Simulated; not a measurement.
# The complex V_B-C_P in BP (F-43m) at charge −1, part 2 of 2

One charge state (−1) of a complex in BP (F-43m), run in a cell of 54 host atoms with 1 site emptied and C put on another atom's site.

Plane-wave PAW DFT, r2SCAN; relaxation and single points of a defect supercell at fixed charge in a uniform background.

So far: The structure; Relaxing the atoms, r2SCAN.

## (3) Single point

Level of this step: plane-wave PAW DFT, r2SCAN; single point of a charged defect supercell on the structure relaxed with r2SCAN; PAW set soft_1.

This run also reports how far each state near the gap is spread, and the spin density at the nuclei.

Contents of qm1_M1.point/input.yaml:

```yaml
crystal:
  checkpoint: "../qm1_M1.relax.run"
  host: checkpoint
total_charge: -1
basis:
  ecutwfc: 500
  xc_grid: 2
hamiltonian:
  xc: r2scan
  pseudopotentials: { kind: paw, paw: { folder: soft_1 } }
kpoints:
  mp_grid: { grid: [2, 2, 2], shift: [0.5, 0.5, 0.5] }
magnetization:
  spin_polarized: true
  initial_magnetization: 1
  spin_locking: { lock_magnetization: hard }
scf:
  occupations: { method: fermi_dirac, width: 0.01 }
  max_iter: 80
output:
  forces: true
  eigenvalues: true
  charged_corrections:
    epsilon: 9.31
    static_epsilon: 9.42
    defect_position: [0.625, 0.291667, 0.625]
  eigenstates: { localisation: true }
  populations: true
  efg: {}
checkpoint:
  read: "../qm1_M1.relax.run"
  write: "../qm1_M1.point.run"
  compress: false
  write_wavefunctions: false
  write_every: 100000
```

Started as:

```sh
> dft run input.yaml --threads 4 --pin off --max-ram 7536MiB --backend cpu --events-out ev --progress --plain --runs-dir out
```

Numbers of over 12 decimals in the logs are rounded to 6 here.

Log:

```text
[...]
Warning: at least one further symmetry operation maps every atom of the structure, as the run holds it, onto an atom to within 2.71e-5 (fractional), and is not used: no operation is sought that the atoms, as the run holds them, miss by more than 2.00e-5, [...]
[...]
crystal.checkpoint: the structure is that of <dir>, a `relax` run, at its step 7: its result, under r2scan at a charge of -1 e; 53 atoms read, 0 with a starting moment; crystal.structure_sha256 for this input is
[...]
Crystal: 53 atoms, lattice volume = 630.129 Å³
Basis set: ecut = 500 eV, 16049 PW (Γ), exchange–correlation on 144×144×144 points (8 copies of the dense FFT grid, shifted against one another)
Bands: 160, of which v1, the nominal top of the filled ones, is band 107 counted from 1 (106 counted from 0)
Symmetry: 1 space group operations
[...]
k-points: 4 of 8 (time reversal used)
[...]
Stability of the state it starts from, as read at its close in the collinear treatment: not read, because the mixer in use, unlike msr1, does not test its closes by its own steps (another_mixer); its run was given moments
Starting moments: Σ|m| = 1 μB on 53 of 53 sites; this step starts from the density that it was given
[...]
SCF iter   2: F=-24071.546287 eV  HF=-24071.546287 eV  |F-HF|=6.68e-9  |Δ(HF+E_count)|=   5.13e-9  Δρ=8.45e-7 (↑8.42e-7 ↓8.45e-7)  dr2=1.79e-8  dr2_τ=9.20e-11  dr2_m=7.48e-13  M=1.000 μB ∫|m|=2.007 μB  ethr=1.39e-11  ⟨swp⟩=2.6  Hψ=2169  notcnv=0
SCF 1 converged in 2 iterations: F = -24071.546287 eV  dr2 = 1.79e-8
[...]
this state was not tested for a lower state beside it, because the mixer in use, unlike msr1, does not test its closes by its own steps (another_mixer; see scf.mixing.algorithm and scf.lower_state_search)
SCF converged after 2 iterations
Magnetization: 1.0000 μB (107.0000 up, 106.0000 down)
Absolute magnetization: 2.0111 μB (∫|ρ↑−ρ↓|, with the PAW one-centre terms)
[...]
Per-site moments (μB) at R_I (Å): [(-0.000429668, 0.811116), (0.021492, 0.809123), (0.000586483, 0.806716), [... 50 left out ...]
Free energy (F): -24071.546287 eV
[...]
Internal energy: -24071.546287 eV  (E = F + TS)
E sigma→0 (E₀):  -24071.546287 eV
Fermi energy:    9.515604 (↑ 9.623528, ↓ 9.348521) eV
[...]
--- Forces (eV/Å), atoms counted from 1 ---
  atom   1  B     -0.00070784     0.00085134    -0.00008482
  atom   2  P      0.00090578     0.00008456    -0.00027666
  [... 7 atoms left out ...]
  atom  10  P     -0.00004160     0.00043281    -0.00121744
  [... 11 atoms left out ...]
  atom  22  C     -0.00123475    -0.00040797    -0.00114661
  [... 1 atom left out ...]
  atom  24  P      0.00028819     0.00002473     0.00080951
  [... 1 atom left out ...]
  atom  26  P     -0.00088861     0.00070250     0.00011557
  [... 1 atom left out ...]
  atom  28  P      0.00018913    -0.00082253     0.00026140
  atom  29  B     -0.00042930     0.00035463     0.00155263
  [... 8 atoms left out ...]
  atom  38  P      0.00050868    -0.00105926     0.00048770
  [... 1 atom left out ...]
  atom  40  P     -0.00032554    -0.00014773     0.00015991
  atom  41  B      0.00167525     0.00063014     0.00231376
  [... 3 atoms left out ...]
  atom  45  B      0.00156489     0.00142175     0.00030445
  [... 8 atoms left out ...]
  max |Σ_I F_I| component: 4.02e-3 eV/Å
--- PAW observables at the nuclei: V_zz in 10²¹ V/m², potentials from the cell's mean, atoms counted from 1 ---
  [... 18 lines on atoms farther from the defect left out ...]
  atom  10  P  V_zz =    +0.789607   η = 0.4904   by run symmetry: allowed
            electrostatic potential = -1494.681443 V   contact ρ = 16084.683015 e/Å³   contact ρ_s (e/Å³): all electrons -0.053868, valence -0.051007
  [... 22 lines on atoms farther from the defect left out ...]
  atom  22  C  V_zz =    +5.222917   η = 0.0001   by run symmetry: allowed
[...]
atom  24  P  V_zz =    -1.646156   η = 0.2854   by run symmetry: allowed
[...]
atom  26  P  V_zz =    +0.788716   η = 0.4919   by run symmetry: allowed
[...]
atom  28  P  V_zz =    -1.646168   η = 0.2840   by run symmetry: allowed
[...]
atom  29  B  V_zz =    -0.855876   η = 0.1033   by run symmetry: allowed
[...]
atom  38  P  V_zz =    +0.789261   η = 0.4922   by run symmetry: allowed
[...]
atom  40  P  V_zz =    -1.645414   η = 0.2844   by run symmetry: allowed
[...]
atom  41  B  V_zz =    -0.855623   η = 0.1043   by run symmetry: allowed
[...]
atom  45  B  V_zz =    -0.855641   η = 0.1041   by run symmetry: allowed
[...]
--- Charged-cell corrections in eV (Makov–Payne, q = -1.000 e, ε = 9.310 of the electrons, 9.420 with the ions) ---
[...]
E_corr1          = +0.260537  (monopole, q²α_M/2εL)
  F Makov-Payne    = n/a  (the rows are of the electrons' constant alone; dft place-levels tells what screens the charge)
[...]
--- Band table (eV; the first three rows and the last of 8) ---
[...]
[... further k-points left out ...]
--- Löwdin populations: 53 sites ---
  site symbol       q [e]    m [muB]
     0      B      3.6407    -0.0010
     1      P      4.2987     0.0380
  [... 7 atoms left out ...]
     9      P      4.3569    -0.0054
  [... 11 atoms left out ...]
    21      C      4.1671    -0.3628
  [... 1 atom left out ...]
    23      P      4.5886     0.3565
  [... 1 atom left out ...]
    25      P      4.3569    -0.0054
  [... 1 atom left out ...]
    27      P      4.5887     0.3564
    28      B      3.4005     0.0382
  [... 8 atoms left out ...]
    37      P      4.3568    -0.0054
  [... 1 atom left out ...]
    39      P      4.5886     0.3564
    40      B      3.4005     0.0382
  [... 3 atoms left out ...]
    44      B      3.4005     0.0382
  [... 8 atoms left out ...]
  spilling = 0.008306 (of n_electrons = 213.000000)
```

It took 46 s on 4 threads of Arm Neoverse V2, shared host; peak memory 3 GiB.

States next to the filling edge at the first k-point, on the run's own zero (eigenstates.tsv). The participation number counts the atoms that a state is spread over, of 53; bands count from 0.

```tsv
spin	band	energy (eV)	occupation	participation	largest share on	share
down	100	7.551	1.00	44.7	P42	0.04
down	101	7.551	1.00	44.7	P30	0.04
down	102	7.593	1.00	40.4	C22	0.06
down	103	8.350	1.00	44.0	B19	0.04
down	104	8.350	1.00	44.0	B3	0.04
down	105	9.129	1.00	7.5	C22	0.34
down	106	10.088	0.00	8.1	P24	0.29
down	107	10.089	0.00	8.1	P40	0.28
down	108	10.839	0.00	49.6	P24	0.03
down	109	10.839	0.00	49.6	P28	0.03
down	110	10.875	0.00	48.6	P14	0.03
up	101	7.523	1.00	43.7	P30	0.04
up	102	7.660	1.00	45.9	C22	0.04
up	103	8.272	1.00	39.9	P24	0.06
up	104	8.272	1.00	39.9	P40	0.05
up	105	9.456	1.00	8.9	P24	0.27
up	106	9.456	1.00	8.9	P40	0.27
up	107	9.784	0.00	7.1	C22	0.35
up	108	10.797	0.00	50.7	P8	0.03
up	109	10.797	0.00	50.7	P18	0.03
up	110	10.875	0.00	48.4	P14	0.03
up	111	11.120	0.00	45.9	P30	0.03
```

Under r2SCAN at the first k-point of a 2×2×2 shifted mesh, the highest filled state is spin up, spread over 9 of 53 atoms, and the lowest empty one, 0.33 eV above it, is spin up, spread over 7 of 53 atoms.

Valence electrons by atom (Löwdin), nearest atoms first, with the excess over far atoms of the same element, which can also hold differences between inequivalent host sites (the log counts sites from 0):

```tsv
atom	distance from the centre (Å)	electrons	excess
C22	1.42	4.167	-
B45	2.28	3.401	-0.239
B29	2.28	3.400	-0.239
B41	2.29	3.401	-0.239
P28	2.48	4.589	0.281
P40	2.49	4.589	0.281
P24	2.49	4.589	0.281
P26	3.30	4.357	0.050
```

The largest moments in the atoms' spheres: C22 -0.16, P28 0.13, P24 0.13, P40 0.13, P16 0.02, P2 0.02 μB.

Contact couplings A = (2/3) μ0 ge μB gN μN ρs / (2S h), for each element's most abundant magnetic isotope:

```tsv
atom	isotope	distance from the centre (Å)	contact spin density (e/Å³)	A (MHz)
P28	31P	2.48	2.12	568.9
P40	31P	2.49	2.12	568.9
P24	31P	2.49	2.12	568.8
P4	31P	4.05	-0.295	-79.1
P34	31P	4.05	-0.295	-79.1
P20	31P	4.04	-0.295	-79.0
C22	13C	1.42	-0.426	-70.9
P16	31P	5.16	0.136	36.4
P32	31P	5.15	0.135	36.4
P2	31P	5.16	0.135	36.4
```

From the caveats of place-levels on the r2SCAN run of this state at a 2×2×2 shifted mesh, each cut to its opening words:

- charge −1 (1 μB): it parts from the run at its places by a charge that spreads by about 1.6 Å along one vector (1.4 Å or more is wide), by its potential at epsilon 9.31, taken [...]
- charge −1 (1 μB): its alignment with the host at atomic sites is doubtful: the mean over the far sites moves by -0.0527 eV from their farther parts to their nearer, more than [...]
- charge −1 (1 μB): the far atoms show a dipole or second moment of the defect's charge, for which the correction takes or leaves out 0.118 eV: further moments aren't read, and [...]
- charge −1 (1 μB): flagged: stability check not made

## (4) Results

```yaml
charge: −1
total_moment: 1.00 μB, locked in the input
energy_gained_in_the_first_finished_relaxation_of_this_state_as_set_up: 3.46 eV, from the randomly displaced start
largest_displacement_from_the_ideal_sites: 0.44 Å
atoms_nearest_to_the_centre: C 1.42, B 2.28, B 2.28, B 2.29, P 2.48, P 2.49, P 2.49 Å
correction_by_place_levels_image_charge_and_alignment_r2scan: 0.65 eV
highest_filled_state_at_the_first_k_point: spin up, spread over 9 of 53 atoms
lowest_empty_state_at_the_first_k_point: 0.33 eV above it, spin up, spread over 7 of 53 atoms
largest_contact_hyperfine_coupling: 569 MHz (31P, P28)
```

**Reading.** At charge −1 the cell relaxes by 3.46 eV from its start (a figure that depends in part on that start) in its first finished relaxation; after the last one (r2SCAN) atoms stand up to 0.44 Å from the ideal sites; at the first k-point the highest filled state is spread over 9 of 53 atoms and the lowest empty one lies 0.33 eV above it. place-levels (r2SCAN) holds charge −1 at 1 μB, and puts (0/−1) at 0.78 eV and (−1/−2) at 1.44 eV (no change of the lowest state) above the valence top, with a gap of 1.41 eV. The energy fell by 3.457 eV from the randomly displaced start; against the sites as typed, C22 ends farthest off, by 0.44 Å, once the mean shift is taken out. Against a neutral run at the same places, place-levels reads the difference in charge as wide (1.59 Å where it is widest against the cell, wide from 1.36 Å); the carrier so read can be that of either run. What this leaves open: r2SCAN makes the gap too small and tends to spread out bound carriers.

[Logs are printed without paths, hosts, clocks, repeated set-up lines and the standing remarks that a program may print on its own settings, such as how far it seeks lower states.]

[Hosts, paths, dates, database ids (printed as entryN), source tags and the programs' standing remarks are cut or masked in the printed files.]

[A defect's name tells the site on which it was built; relaxed atoms can leave that site.]

[For some hosts the program warned that the k-mesh of the response run may be too coarse for force constants and the static dielectric constant; such warnings are not shown here.]
